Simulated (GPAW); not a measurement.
# LiF (Griceite): convergence and level of theory in optics, part 2 of 2

Aim: to see which settings the spectrum of LiF (Griceite) depends on, and what each costs.

GPAW 26.7.0; DFT, LDA, plane-wave PAW (GPAW data sets), scalar-relativistic, RPA, optical limit.

So far, electronic dielectric constant ε∞, mean over x, y and z (by symmetry where fewer were run): step 4 (dielectric function, RPA) 1.99.

### 7. Another setting tried

In this try the input is made faulty on purpose, to show what that does.

File df.py:

```python
from gpaw.response.df import DielectricFunction

df = DielectricFunction('full.gpw', frequencies={'type': 'nonlinear', 'domega0': 0.03, 'omega2': 8},
                        ecut=80,
                        eta=0.005,
                        nbands=16,
                        txt='df.txt')
for direction in ['x']:
    df.get_dielectric_function(xc='RPA', direction=direction, filename=f'df_{direction}.csv')
```

Run with:

```sh
> OMP_NUM_THREADS=1 python df.py
```

The program printed:

```text
Using integrator: PointIntegrator
NonLinearFrequencyDescriptor(from 0.000 to 69.634 eV, 505 points)
Nonperiodic BCs:  [False False False]
Using integrator: PointIntegrator
NonLinearFrequencyDescriptor(from 0.000 to 69.634 eV, 505 points)
Nonperiodic BCs:  [False False False]

Calculating chi0 body with:
    Ground state adapter containing:
    Number of spins: 1
    Number of kpoints: 4096
    Number of irreducible kpoints: 145
    Number of completely occupied states: 4
    Number of partially occupied states: 4

    Linear response parametrization:
    q_c: [0.0, 0.0, 0.0]
    Number of frequency points: 505
    Planewave cutoff: 80.0
    Number of bands: 16
    Number of planewaves: 27
    Broadening (eta): 0.005

Integrating chi0 body.

Symmetries of q_c:
    Direct symmetries (Uq -> q): 48
    Indirect symmetries (TUq -> q): 0
In total 48 allowed symmetries.

145 groups of equivalent kpoints. 96.4599609375% reduction.

Integral kind: spectral function

Calculating chi0 optical extensions with:
    Ground state adapter containing:
    Number of spins: 1
    Number of kpoints: 4096
    Number of irreducible kpoints: 145
    Number of completely occupied states: 4
    Number of partially occupied states: 4

    Linear response parametrization:
    Number of frequency points: 505
    Planewave cutoff: 80.0
    Number of bands: 16
    Number of planewaves: 27
    Broadening (eta): 0.005
Integrating chi0 head and wings.

Symmetries of q_c:
    Direct symmetries (Uq -> q): 48
    Indirect symmetries (TUq -> q): 0
In total 48 allowed symmetries.

145 groups of equivalent kpoints. 96.4599609375% reduction.

Integral kind: spectral function wings
```

Wall time 4 s (1 thread of Arm Neoverse V1, shared host); peak memory 0.18 GiB.

The run finished. A setting was moved off its sound value on purpose, so it serves as a test and not as the result.

The fault put into the input: a broadening far under the mesh's level spacing.

The cure is to go back to the base run's input.

ε∞ stays at 1.99, at about the same cost with the bands' step included (this step alone took 4 s, against 4.1 s). The lines are 0.005 eV wide here and 0.1 eV there, which moves peaks by itself.

The Im ε has structure finer than the step of the table below, so its rows give means over 1 eV, whole bins alone (the curve runs from 0 to 25.0 eV). Peaks (eV: height): sound run 10.8: 2.77, 16.7: 2.18, 19.3: 2.25, 21.5: 3.79; this run 10.5: 3.05, 10.8: 3.92, 11.4: 4.23, 11.7: 2.93, 16.7: 2.99, 19.3: 2.47, 21.5: 5.43.

The runs together. The Im ε by photon energy; means over each step:

```csv
photon energy (eV),sound run,this run
1,9.7e-4,4.9e-5
2,0.00202,1.0e-4
3,0.00327,1.6e-4
4,0.00486,2.4e-4
5,0.00711,3.6e-4
6,0.0107,5.3e-4
7,0.0175,8.7e-4
8,0.0376,0.00189
9,0.367,0.315
10,1.12,1.10
11,2.40,2.61
12,1.89,1.91
13,1.34,1.38
14,0.851,0.819
15,0.502,0.422
16,0.838,0.769
17,1.63,1.79
18,0.914,0.827
19,1.78,1.84
20,1.91,1.91
21,2.49,2.69
22,1.46,1.45
23,0.361,0.297
24,0.320,0.297
```

### 8. Broadening, 0.3 eV

The broadening is typed; it stands in for lifetimes and for the finite mesh, and it sets peak heights.

Edit df.py of step 7 so:

```diff
@@ -4,3 +4,3 @@
                         ecut=80,
-                        eta=0.005,
+                        eta=0.3,
                         nbands=16,
```

Run with:

```sh
> OMP_NUM_THREADS=1 python df.py
```

The program printed:

```text
Using integrator: PointIntegrator
NonLinearFrequencyDescriptor(from 0.000 to 69.634 eV, 505 points)
Nonperiodic BCs:  [False False False]
Using integrator: PointIntegrator
NonLinearFrequencyDescriptor(from 0.000 to 69.634 eV, 505 points)
Nonperiodic BCs:  [False False False]

Calculating chi0 body with:
    Ground state adapter containing:
    Number of spins: 1
    Number of kpoints: 4096
    Number of irreducible kpoints: 145
    Number of completely occupied states: 4
    Number of partially occupied states: 4

    Linear response parametrization:
    q_c: [0.0, 0.0, 0.0]
[...]
Calculating chi0 optical extensions with:
    Ground state adapter containing:
    Number of spins: 1
    Number of kpoints: 4096
    Number of irreducible kpoints: 145
    Number of completely occupied states: 4
    Number of partially occupied states: 4

    Linear response parametrization:
    Number of frequency points: 505
    Planewave cutoff: 80.0
    Number of bands: 16
    Number of planewaves: 27
    Broadening (eta): 0.3
Integrating chi0 head and wings.

Symmetries of q_c:
    Direct symmetries (Uq -> q): 48
    Indirect symmetries (TUq -> q): 0
In total 48 allowed symmetries.

145 groups of equivalent kpoints. 96.4599609375% reduction.

Integral kind: spectral function wings
```

It took 4 s on 1 thread; peak memory 0.18 GiB.

Numbers from this step:

```
electronic dielectric constant ε∞, mean over x, y and z (by symmetry where fewer were run) : 1.986
main peak of Im epsilon, first axis                                                        : 21.39 eV
```

The Im ε has structure finer than the step of the table below, so its rows give means over 1 eV, whole bins alone (the curve runs from 0 to 25.0 eV). Peaks (eV: height): base run 10.8: 2.77, 16.7: 2.18, 19.3: 2.25, 21.5: 3.79; broadening, 0.3 eV 11.0: 2.18, 16.9: 1.62, 21.3: 2.62.

The runs together. Table of Im ε by photon energy; means over each step:

```csv
photon energy (eV),base run,"broadening, 0.3 eV"
1,9.7e-4,0.00291
2,0.00202,0.00607
3,0.00327,0.00979
4,0.00486,0.0146
5,0.00711,0.0213
6,0.0107,0.0319
7,0.0175,0.0520
8,0.0376,0.109
9,0.367,0.438
10,1.12,1.15
11,2.40,2.08
12,1.89,1.80
13,1.34,1.31
14,0.851,0.887
15,0.502,0.626
16,0.838,0.915
17,1.63,1.43
18,0.914,1.05
19,1.78,1.67
20,1.91,1.86
21,2.49,2.21
22,1.46,1.43
23,0.361,0.483
24,0.320,0.367
```

ε∞ stays at 1.99 and the main peak stays at 21.4 eV, at about the same cost with the bands' step included (this step alone took 4 s, against 4.1 s).

### 9. The ladder

Missteps, static runs and runs along another axis are left out of this table.

Times include the step that made the bands; memory is that of the last step alone.

Times are for 1 thread of Arm Neoverse V1, shared host. Results by setting:

```csv
no.,run,"electronic dielectric constant ε∞, mean over x, y and z (by symmetry where fewer were run)","main peak of Im epsilon, first axis (eV)",time,memory (GiB)
1,"dielectric function, RPA",1.986,21.44,20 s,0.18
2,bootstrap kernel with scissors of 1 eV,2.531,10.13,20 s,0.18
3,"local-field cutoff, 130 eV",1.976,21.47,21 s,0.25
4,"broadening, 0.3 eV",1.986,21.39,20 s,0.18
```

### 10. Summary of results

| Property | Result |
| --- | --- |
| electronic dielectric constant ε∞, mean over x, y and z (by symmetry where fewer were run) (RPA) | 1.99 |
| main peak of Im epsilon, first axis | 21.4 eV |

ε∞, missteps apart, moves most in “bootstrap kernel with scissors of 1 eV” (+27 %). It changes by under 1 % in “local-field cutoff, 130 eV” and “broadening, 0.3 eV”. On the mesh the gap is 8.78 eV and the least direct gap 8.78 eV. Across the runs of step 9 the electronic dielectric constant ε∞, mean over x, y and z (by symmetry where fewer were run) runs from 1.98 (local-field cutoff, 130 eV) to 2.53 (bootstrap kernel with scissors of 1 eV). In the base spectrum excitons and phonon-assisted transitions are missing; LDA gaps are as a rule too small, which pulls the onset down and ε∞ up. Long-range and bootstrap kernels model the attraction of electron and hole only roughly. The sum runs over mesh points, so small or evenly spaced maxima can still be ripples of the mesh. In this version of GPAW the matrix elements of the optical limit are incomplete, which can lower ε − 1 by up to a tenth where first-row anions or d states rule, and shift it by more in d metals.

[Machine, clock and banner lines and Python warnings are left out of the logs.]

[Logs are printed without paths, hosts, clocks, repeated set-up lines and the standing remarks that a program may print on its own settings, such as how far it seeks lower states.]

[Hosts, paths, dates, database ids (printed as entryN), source tags and the programs' standing remarks are cut or masked in the printed files.]
